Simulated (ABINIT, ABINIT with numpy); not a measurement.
# Zero-point renormalisation of the gap of AlN by perturbation theory, part 2 of 3

Aim: the zero-point and thermal shift of the gap of AlN in non-adiabatic Allen–Heine–Cardona theory.

ABINIT 10.8.3; DFT LDA, scalar-relativistic, plane waves, PseudoDojo norm-conserving pseudopotentials.

So far. Step 4 (Phonons and first-order potentials): The ε∞ is isotropic, 4.99. Step 7 (The electron–phonon self-energy, k-mesh 8×8×8, fine …): On the mass shell the zero-point shift moves by +194 meV from the mesh before. The relaxed cell has a = 4.004 Å (conventional setting).

## (8) Self-energy, k-mesh 16×16×16, fine mesh 16×16×16

A denser mesh for the sum, with the potentials interpolated from the coarse one.

Input file eph_q16.abi:

```
# electron-phonon self-energy
optdriver 7
eph_task 4
getddb_filepath "merged_DDB"
getdvdb_filepath "merged_DVDB"
getwfk_filepath "nscf16_14o_WFK"
getpot_filepath "gso_POT"
ddb_ngqpt 4 4 4
eph_ngqpt_fine 16 16 16
eph_stern 1
eph_intmeth 1
zcut 0.01 eV
tmesh 0.0 100.0 9
gw_qprange 0
symsigma 1
eph_frohl_ntheta 12
nfreqsp 241
freqspmax 2.4 eV
prtphdos 0
mixprec 1
boxcutmin 1.1
tolwfr 1.0d-14

# basis, mesh and filling
ecut 42.0
ngkpt 16 16 16
nshiftk 1
shiftk 0.0 0.0 0.0
istwfk *1
occopt 1
nband 14
nstep 100
diemac 9.0
prtebands 0
prtgsr 0

# cell and atoms
acell 5.349811162 5.349811162 5.349811162
rprim 
    -0.7071067812 0.0 0.7071067812
    0.0 0.7071067812 0.7071067812
    -0.7071067812 0.7071067812 0.0
ntypat 2
znucl 13 7
natom 2
typat 1 2
xred 
    0.5 0.5 0.5
    0.0 0.0 0.0
pp_dirpath "./pseudo"
pseudos "Al.upf, N.upf"
```

Command:

```
$ OMP_NUM_THREADS=1 mpirun -n 5 abinit eph_q16.abi > eph_q16.log
```

Numbers of over 12 decimals in the logs are rounded to 6 here.

The program printed:

```text
- input  file    -> eph_q16.abi
- output file    -> eph_q16.abo
- root for input  files -> eph_q16i
- root for output files -> eph_q16o

 Symmetries : space group Fm -3 m (#225); Bravais cF (face-center cubic)
================================================================================
 Values of the parameters that define the memory need of the present run
     intxc =       0    ionmov =       0      iscf =       7    lmnmax =       6
     lnmax =       6     mgfft =      18  mpssoang =       3    mqgrid =    3001
[...]
tolwfr      1.00000000E-14
            tmesh      0.00000000E+00  1.00000000E+02  9.00000000E+00
            typat      1  2
           xangst     -2.0018179878E+00  2.0018179878E+00  2.0018179878E+00
[...]
xcart     -3.7828877508E+00  3.7828877508E+00  3.7828877508E+00
                       0.0000000000E+00  0.0000000000E+00  0.0000000000E+00
             xred      5.0000000000E-01  5.0000000000E-01  5.0000000000E-01
                       0.0000000000E+00  0.0000000000E+00  0.0000000000E+00
             zcut      3.67493222E-04 Hartree
            znucl       13.00000    7.00000

================================================================================
```

The job ended after 43 s (5 MPI ranks of Intel Xeon at 2.80GHz (Skylake/Cascade Lake), shared host; peak memory 0.14 GiB; 2.9 min of CPU time).

Bands 1 to 4 are filled; E_QP and Z are left blank where the level sits near a pole and the linearised equation fails. Self energy, by row:

```tsv
T (K)	k1	k2	k3	band	E_KS (eV)	E_QP (eV)	E_QP - E_KS (eV)	Re Sigma(E_KS) (eV)	Im Sigma(E_KS) (eV)	Z	Fan-Migdal (eV)	Debye-Waller (eV)
0	0	0	0	2	9.845	9.98	0.136	0.19	-0.004	0.712	-2.554	2.744
0	0	0	0	3	9.845	9.98	0.136	0.19	-0.004	0.712	-2.554	2.744
0	0	0	0	4	9.845	9.98	0.136	0.19	-0.004	0.712	-2.554	2.744
0	0	0	0	5	16.05	15.82	-0.228	-0.295	-0.007	0.772	-0.629	0.334
300	0	0	0	2	9.845	9.975	0.131	0.202	-0.006	0.649	-3.278	3.479
300	0	0	0	3	9.845	9.975	0.131	0.202	-0.006	0.649	-3.278	3.479
300	0	0	0	4	9.845	9.975	0.131	0.202	-0.006	0.649	-3.278	3.479
300	0	0	0	5	16.05	15.8	-0.249	-0.333	-0.008	0.748	-0.767	0.434
600	0	0	0	2	9.845	-	-	0.242	-0.012	-	-5.149	5.391
600	0	0	0	3	9.845	-	-	0.242	-0.012	-	-5.149	5.391
600	0	0	0	4	9.845	-	-	0.242	-0.012	-	-5.149	5.391
600	0	0	0	5	16.05	15.75	-0.304	-0.462	-0.012	0.659	-1.145	0.683
0	0.5	0.5	0	3	6.96	-	-	0.131	-0.127	-	-1.728	1.859
0	0.5	0.5	0	4	6.96	-	-	0.131	-0.127	-	-1.728	1.859
0	0.5	0.5	0	5	14.61	14.46	-0.154	-0.172	-0.001	0.895	-0.295	0.123
300	0.5	0.5	0	3	6.96	-	-	0.129	-0.142	-	-2.232	2.36
300	0.5	0.5	0	4	6.96	-	-	0.129	-0.142	-	-2.232	2.36
300	0.5	0.5	0	5	14.61	14.45	-0.166	-0.188	-0.001	0.882	-0.374	0.186
600	0.5	0.5	0	3	6.96	-	-	0.13	-0.201	-	-3.531	3.661
600	0.5	0.5	0	4	6.96	-	-	0.13	-0.201	-	-3.531	3.661
600	0.5	0.5	0	5	14.61	14.41	-0.198	-0.245	-0.002	0.806	-0.564	0.319
```

Non-adiabatic Allen-Heine-Cardona theory, fixed cell. Shift of the fundamental gap, on the mass shell against temperature:

```tsv
temperature (K)	shift of the fundamental gap, on the mass shell (meV)
0	-362
100	-363
200	-372
300	-390
400	-416
500	-449
600	-487
700	-529
800	-572
```

On the mass shell the zero-point shift moves by +65 meV from the mesh before.

## (9) Self-energy, k-mesh 24×24×24, fine mesh 24×24×24

A denser mesh for the sum, with the potentials interpolated from the coarse one.

eph_q24.abi, as its differences from eph_q16.abi of step 8:

```diff
@@ -5,6 +5,6 @@
 getdvdb_filepath "merged_DVDB"
-getwfk_filepath "nscf16_14o_WFK"
+getwfk_filepath "nscf24_14o_WFK"
 getpot_filepath "gso_POT"
 ddb_ngqpt 4 4 4
-eph_ngqpt_fine 16 16 16
+eph_ngqpt_fine 24 24 24
 eph_stern 1
@@ -25,3 +25,3 @@
 ecut 42.0
-ngkpt 16 16 16
+ngkpt 24 24 24
 nshiftk 1
```

Command:

```
$ OMP_NUM_THREADS=1 mpirun -n 5 abinit eph_q24.abi > eph_q24.log
```

The program printed:

```text
- input  file    -> eph_q24.abi
- output file    -> eph_q24.abo
- root for input  files -> eph_q24i
- root for output files -> eph_q24o

 Symmetries : space group Fm -3 m (#225); Bravais cF (face-center cubic)
================================================================================
 Values of the parameters that define the memory need of the present run
     intxc =       0    ionmov =       0      iscf =       7    lmnmax =       6
     lnmax =       6     mgfft =      18  mpssoang =       3    mqgrid =    3001
[...]
tolwfr      1.00000000E-14
            tmesh      0.00000000E+00  1.00000000E+02  9.00000000E+00
            typat      1  2
           xangst     -2.0018179878E+00  2.0018179878E+00  2.0018179878E+00
[...]
xcart     -3.7828877508E+00  3.7828877508E+00  3.7828877508E+00
                       0.0000000000E+00  0.0000000000E+00  0.0000000000E+00
             xred      5.0000000000E-01  5.0000000000E-01  5.0000000000E-01
                       0.0000000000E+00  0.0000000000E+00  0.0000000000E+00
             zcut      3.67493222E-04 Hartree
            znucl       13.00000    7.00000

================================================================================
```

Elapsed: 75 s, on 5 MPI ranks; peak memory 0.22 GiB; 6.2 min of CPU time.

Bands 1 to 4 are filled; E_QP and Z are left blank where the level sits near a pole and the linearised equation fails. Self energy, by row:

```tsv
T (K)	k1	k2	k3	band	E_KS (eV)	E_QP (eV)	E_QP - E_KS (eV)	Re Sigma(E_KS) (eV)	Im Sigma(E_KS) (eV)	Z	Fan-Migdal (eV)	Debye-Waller (eV)
0	0	0	0	2	9.845	9.967	0.123	0.187	-0.005	0.656	-2.56	2.747
0	0	0	0	3	9.845	9.967	0.123	0.187	-0.005	0.656	-2.56	2.747
0	0	0	0	4	9.845	9.967	0.123	0.187	-0.005	0.656	-2.56	2.747
0	0	0	0	5	16.05	15.81	-0.245	-0.299	-0.011	0.821	-0.633	0.334
300	0	0	0	2	9.845	9.971	0.126	0.198	-0.009	0.637	-3.312	3.51
300	0	0	0	3	9.845	9.971	0.126	0.198	-0.009	0.637	-3.312	3.51
300	0	0	0	4	9.845	9.971	0.126	0.198	-0.009	0.637	-3.312	3.51
300	0	0	0	5	16.05	15.79	-0.265	-0.34	-0.016	0.777	-0.778	0.438
600	0	0	0	2	9.845	10.01	0.163	0.235	-0.032	0.693	-5.218	5.453
600	0	0	0	3	9.845	10.01	0.163	0.235	-0.032	0.693	-5.218	5.453
600	0	0	0	4	9.845	10.01	0.163	0.235	-0.032	0.693	-5.218	5.453
600	0	0	0	5	16.05	15.77	-0.286	-0.498	-0.045	0.575	-1.189	0.691
0	0.5	0.5	0	3	6.96	7.025	0.064	0.126	-0.161	0.511	-1.735	1.861
0	0.5	0.5	0	4	6.96	7.025	0.064	0.126	-0.161	0.511	-1.735	1.861
0	0.5	0.5	0	5	14.61	14.47	-0.139	-0.165	-0.002	0.839	-0.289	0.123
300	0.5	0.5	0	3	6.96	-	-	0.121	-0.182	-	-2.261	2.381
300	0.5	0.5	0	4	6.96	-	-	0.121	-0.182	-	-2.261	2.381
300	0.5	0.5	0	5	14.61	-	-	-0.18	-0.008	-	-0.368	0.188
600	0.5	0.5	0	3	6.96	-	-	0.117	-0.249	-	-3.586	3.703
600	0.5	0.5	0	4	6.96	-	-	0.117	-0.249	-	-3.586	3.703
600	0.5	0.5	0	5	14.61	-	-	-0.221	-0.059	-	-0.544	0.322
```

Non-adiabatic Allen-Heine-Cardona theory, fixed cell. Shift of the fundamental gap, on the mass shell against temperature:

```tsv
temperature (K)	shift of the fundamental gap, on the mass shell (meV)
0	-352
100	-354
200	-363
300	-378
400	-400
500	-426
600	-456
700	-488
800	-521
```

On the mass shell the zero-point shift moves by +10 meV from the mesh before.

## (10) Bands for the sum, k-mesh 32×32×32

Against step 5, at the same geometry, the k-mesh changes.

Input file nscf32_14.abi:

```
# bands on the mesh of the sum
iscf -2
getden_filepath "gso_DEN"
tolwfr 1.0d-16
nbdbuf 4
prtwf 1

# basis, mesh and filling
ecut 42.0
ngkpt 32 32 32
nshiftk 1
shiftk 0.0 0.0 0.0
istwfk *1
occopt 1
nband 18
nstep 100
diemac 9.0
prtebands 0
prtgsr 0

# cell and atoms
acell 5.349811162 5.349811162 5.349811162
rprim 
    -0.7071067812 0.0 0.7071067812
    0.0 0.7071067812 0.7071067812
    -0.7071067812 0.7071067812 0.0
ntypat 2
znucl 13 7
natom 2
typat 1 2
xred 
    0.5 0.5 0.5
    0.0 0.0 0.0
pp_dirpath "./pseudo"
pseudos "Al.upf, N.upf"
```

The mesh is denser.

Command:

```
$ OMP_NUM_THREADS=1 mpirun -n 5 abinit nscf32_14.abi > nscf32_14.log
```

The program printed:

```text
- input  file    -> nscf32_14.abi
- output file    -> nscf32_14.abo
- root for input  files -> nscf32_14i
- root for output files -> nscf32_14o

 Symmetries : space group Fm -3 m (#225); Bravais cF (face-center cubic)
================================================================================
 Values of the parameters that define the memory need of the present run
     intxc =       0    ionmov =       0      iscf =      -2    lmnmax =       6
     lnmax =       6     mgfft =      32  mpssoang =       3    mqgrid =    3001
[...]
[...]
                       outvars : Printing only first  50 k-points.
           xangst     -2.0018179878E+00  2.0018179878E+00  2.0018179878E+00
[...]
xcart     -3.7828877508E+00  3.7828877508E+00  3.7828877508E+00
                       0.0000000000E+00  0.0000000000E+00  0.0000000000E+00
             xred      5.0000000000E-01  5.0000000000E-01  5.0000000000E-01
                       0.0000000000E+00  0.0000000000E+00  0.0000000000E+00
            znucl       13.00000    7.00000

================================================================================
```

Wall time 2.3 min (5 MPI ranks); peak memory 0.14 GiB; 11 min of CPU time.

## (11) Self-energy, k-mesh 32×32×32, fine mesh 32×32×32

A denser mesh for the sum, with the potentials interpolated from the coarse one.

eph_q32.abi, as its differences from eph_q24.abi of step 9:

```diff
@@ -5,6 +5,6 @@
 getdvdb_filepath "merged_DVDB"
-getwfk_filepath "nscf24_14o_WFK"
+getwfk_filepath "nscf32_14o_WFK"
 getpot_filepath "gso_POT"
 ddb_ngqpt 4 4 4
-eph_ngqpt_fine 24 24 24
+eph_ngqpt_fine 32 32 32
 eph_stern 1
@@ -25,3 +25,3 @@
 ecut 42.0
-ngkpt 24 24 24
+ngkpt 32 32 32
 nshiftk 1
```

Command:

```
$ OMP_NUM_THREADS=1 mpirun -n 5 abinit eph_q32.abi > eph_q32.log
```

The program printed:

```text
- input  file    -> eph_q32.abi
- output file    -> eph_q32.abo
- root for input  files -> eph_q32i
- root for output files -> eph_q32o

 Symmetries : space group Fm -3 m (#225); Bravais cF (face-center cubic)
================================================================================
 Values of the parameters that define the memory need of the present run
     intxc =       0    ionmov =       0      iscf =       7    lmnmax =       6
     lnmax =       6     mgfft =      18  mpssoang =       3    mqgrid =    3001
[...]
tolwfr      1.00000000E-14
            tmesh      0.00000000E+00  1.00000000E+02  9.00000000E+00
            typat      1  2
           xangst     -2.0018179878E+00  2.0018179878E+00  2.0018179878E+00
[...]
xcart     -3.7828877508E+00  3.7828877508E+00  3.7828877508E+00
                       0.0000000000E+00  0.0000000000E+00  0.0000000000E+00
             xred      5.0000000000E-01  5.0000000000E-01  5.0000000000E-01
                       0.0000000000E+00  0.0000000000E+00  0.0000000000E+00
             zcut      3.67493222E-04 Hartree
            znucl       13.00000    7.00000

================================================================================
```

The job ended after 2.7 min (5 MPI ranks; peak memory 0.37 GiB).

Bands 1 to 4 are filled; E_QP and Z are left blank where the level sits near a pole and the linearised equation fails. Self energy, by row:

```tsv
T (K)	k1	k2	k3	band	E_KS (eV)	E_QP (eV)	E_QP - E_KS (eV)	Re Sigma(E_KS) (eV)	Im Sigma(E_KS) (eV)	Z	Fan-Migdal (eV)	Debye-Waller (eV)
0	0	0	0	2	9.845	9.961	0.117	0.187	-0.006	0.625	-2.561	2.748
0	0	0	0	3	9.845	9.961	0.117	0.187	-0.006	0.625	-2.561	2.748
0	0	0	0	4	9.845	9.961	0.117	0.187	-0.006	0.625	-2.561	2.748
0	0	0	0	5	16.05	15.8	-0.252	-0.294	-0.013	0.856	-0.629	0.334
300	0	0	0	2	9.845	9.976	0.131	0.196	-0.012	0.668	-3.329	3.525
300	0	0	0	3	9.845	9.976	0.131	0.196	-0.012	0.668	-3.329	3.525
300	0	0	0	4	9.845	9.976	0.131	0.196	-0.012	0.668	-3.329	3.525
300	0	0	0	5	16.05	15.79	-0.263	-0.331	-0.016	0.795	-0.771	0.44
600	0	0	0	2	9.845	-	-	0.224	-0.048	-	-5.26	5.484
600	0	0	0	3	9.845	-	-	0.224	-0.048	-	-5.26	5.484
600	0	0	0	4	9.845	-	-	0.224	-0.048	-	-5.26	5.484
600	0	0	0	5	16.05	15.81	-0.245	-0.448	-0.032	0.547	-1.143	0.695
0	0.5	0.5	0	3	6.96	7.062	0.102	0.127	-0.16	0.804	-1.735	1.862
0	0.5	0.5	0	4	6.96	7.062	0.102	0.127	-0.16	0.804	-1.735	1.862
0	0.5	0.5	0	5	14.61	14.48	-0.131	-0.164	-0.003	0.798	-0.288	0.123
300	0.5	0.5	0	3	6.96	7.054	0.094	0.119	-0.182	0.785	-2.272	2.392
300	0.5	0.5	0	4	6.96	7.054	0.094	0.119	-0.182	0.785	-2.272	2.392
300	0.5	0.5	0	5	14.61	14.47	-0.146	-0.179	-0.004	0.812	-0.368	0.189
600	0.5	0.5	0	3	6.96	7.023	0.063	0.1	-0.247	0.632	-3.624	3.724
600	0.5	0.5	0	4	6.96	7.023	0.063	0.1	-0.247	0.632	-3.624	3.724
600	0.5	0.5	0	5	14.61	14.38	-0.23	-0.226	-0.018	1.018	-0.55	0.324
```

Non-adiabatic Allen-Heine-Cardona theory, fixed cell. The shift of the fundamental gap, on the mass shell by temperature:

```tsv
temperature (K)	shift of the fundamental gap, on the mass shell (meV)
0	-351
100	-353
200	-361
300	-375
400	-397
500	-422
600	-450
700	-480
800	-511
```

On the mass shell the zero-point shift moves by +1 meV from the mesh before.

## (12) Self-energy on 32×32×32, no Fröhlich term, k-mesh 32×32×32, fine mesh 32×32×32

eph_q32-nofrohl.abi, as its differences from eph_q32.abi of step 11:

```diff
@@ -15,3 +15,3 @@
 symsigma 1
-eph_frohl_ntheta 12
+eph_frohl_ntheta 0
 nfreqsp 241
```

Command:

```
$ OMP_NUM_THREADS=1 mpirun -n 5 abinit eph_q32-nofrohl.abi > eph_q32-nofrohl.log
```

The program printed:

```text
- input  file    -> eph_q32-nofrohl.abi
- output file    -> eph_q32-nofrohl.abo
- root for input  files -> eph_q32-nofrohli
- root for output files -> eph_q32-nofrohlo

 Symmetries : space group Fm -3 m (#225); Bravais cF (face-center cubic)
================================================================================
 Values of the parameters that define the memory need of the present run
     intxc =       0    ionmov =       0      iscf =       7    lmnmax =       6
     lnmax =       6     mgfft =      18  mpssoang =       3    mqgrid =    3001
[...]
tolwfr      1.00000000E-14
            tmesh      0.00000000E+00  1.00000000E+02  9.00000000E+00
            typat      1  2
           xangst     -2.0018179878E+00  2.0018179878E+00  2.0018179878E+00
[...]
xcart     -3.7828877508E+00  3.7828877508E+00  3.7828877508E+00
                       0.0000000000E+00  0.0000000000E+00  0.0000000000E+00
             xred      5.0000000000E-01  5.0000000000E-01  5.0000000000E-01
                       0.0000000000E+00  0.0000000000E+00  0.0000000000E+00
             zcut      3.67493222E-04 Hartree
            znucl       13.00000    7.00000

================================================================================
```

It took 2.9 min on 5 MPI ranks; peak memory 0.37 GiB.

This step gave:

```
zero-point shift, linearised       : -203 meV
zero-point shift on the mass shell : -288 meV
valence shift                      : 155 meV, on the mass shell, 0 K
conduction shift                   : -133 meV, on the mass shell, 0 K
gap shift at 300 K                 : -313 meV
```

Bands 1 to 4 are filled; E_QP and Z are left blank where the level sits near a pole and the linearised equation fails. Self energy, by row:

```tsv
T (K)	k1	k2	k3	band	E_KS (eV)	E_QP (eV)	E_QP - E_KS (eV)	Re Sigma(E_KS) (eV)	Im Sigma(E_KS) (eV)	Z	Fan-Migdal (eV)	Debye-Waller (eV)
0	0	0	0	2	9.845	9.942	0.097	0.155	-0.006	0.625	-2.593	2.748
0	0	0	0	3	9.845	9.942	0.097	0.155	-0.006	0.625	-2.593	2.748
0	0	0	0	4	9.845	9.942	0.097	0.155	-0.006	0.625	-2.593	2.748
0	0	0	0	5	16.05	15.83	-0.225	-0.263	-0.013	0.856	-0.597	0.334
300	0	0	0	2	9.845	9.955	0.11	0.165	-0.012	0.668	-3.361	3.525
300	0	0	0	3	9.845	9.955	0.11	0.165	-0.012	0.668	-3.361	3.525
300	0	0	0	4	9.845	9.955	0.11	0.165	-0.012	0.668	-3.361	3.525
300	0	0	0	5	16.05	15.81	-0.238	-0.3	-0.016	0.795	-0.74	0.44
600	0	0	0	2	9.845	-	-	0.192	-0.048	-	-5.291	5.484
600	0	0	0	3	9.845	-	-	0.192	-0.048	-	-5.291	5.484
600	0	0	0	4	9.845	-	-	0.192	-0.048	-	-5.291	5.484
600	0	0	0	5	16.05	15.82	-0.228	-0.417	-0.032	0.547	-1.112	0.695
0	0.5	0.5	0	3	6.96	7.037	0.077	0.096	-0.16	0.804	-1.766	1.862
0	0.5	0.5	0	4	6.96	7.037	0.077	0.096	-0.16	0.804	-1.766	1.862
0	0.5	0.5	0	5	14.61	14.51	-0.106	-0.133	-0.003	0.798	-0.256	0.123
300	0.5	0.5	0	3	6.96	7.029	0.069	0.088	-0.182	0.785	-2.304	2.392
300	0.5	0.5	0	4	6.96	7.029	0.069	0.088	-0.182	0.785	-2.304	2.392
300	0.5	0.5	0	5	14.61	14.49	-0.12	-0.148	-0.004	0.812	-0.337	0.189
600	0.5	0.5	0	3	6.96	7.003	0.043	0.069	-0.247	0.632	-3.655	3.724
600	0.5	0.5	0	4	6.96	7.003	0.043	0.069	-0.247	0.632	-3.655	3.724
600	0.5	0.5	0	5	14.61	14.41	-0.198	-0.195	-0.018	1.018	-0.519	0.324
```

Non-adiabatic Allen-Heine-Cardona theory, fixed cell. The shift of the fundamental gap, on the mass shell by temperature:

```tsv
temperature (K)	shift of the fundamental gap, on the mass shell (meV)
0	-288
100	-289
200	-298
300	-313
400	-334
500	-359
600	-387
700	-416
800	-448
```

This run: without the analytic Froehlich term at the zone centre.

The two runs compared:

```tsv
quantity	this run	reference run on the same mesh	difference
zero-point shift on the mass shell (meV)	-288	-351	63
valence shift (meV, on the mass shell, 0 K)	155	187	-32
conduction shift (meV, on the mass shell, 0 K)	-133	-164	31
gap shift at 300 K (meV)	-313	-375	62
```

One result that differs is the conduction shift, -133 meV, on the mass shell, 0 K against -164 meV, on the mass shell, 0 K.

## (13) Convergence with the mesh

This step: DFT LDA, scalar-relativistic, plane waves, PseudoDojo norm-conserving pseudopotentials (ABINIT with numpy post-processing).

Hardware: a CPU of Intel Xeon at 2.80GHz (Skylake/Cascade Lake), shared host.

Fundamental gap on each mesh; potentials interpolated from the coarse mesh. Series, by row:

```tsv
mesh of the sum	Kohn-Sham gap (eV)	zero-point shift, linearised quasiparticle equation (meV)	zero-point shift on the mass shell (meV)	the same without the Froehlich term at the zone centre (meV)	shift at 300 K on the mass shell (meV)	CPU time with the phonons (s)
4x4x4	4.767	-588	-621	-116	-638	4011
8x8x8	4.767	-382	-427	-175	-452	4049
16x16x16	4.767	-290	-362	-235	-390	4262
24x24x24	4.767	-262	-352	-268	-378	4651
32x32x32	4.767	-248	-351	-288	-375	5434
```

(Continued in part 3 of 3.)

[Launcher and loader lines and one remark on files are left out of these logs.]

[Logs are printed without paths, hosts, clocks, repeated set-up lines and the standing remarks that a program may print on its own settings, such as how far it seeks lower states.]

[Hosts, paths, dates, database ids (printed as entryN), source tags and the programs' standing remarks are cut or masked in the printed files.]
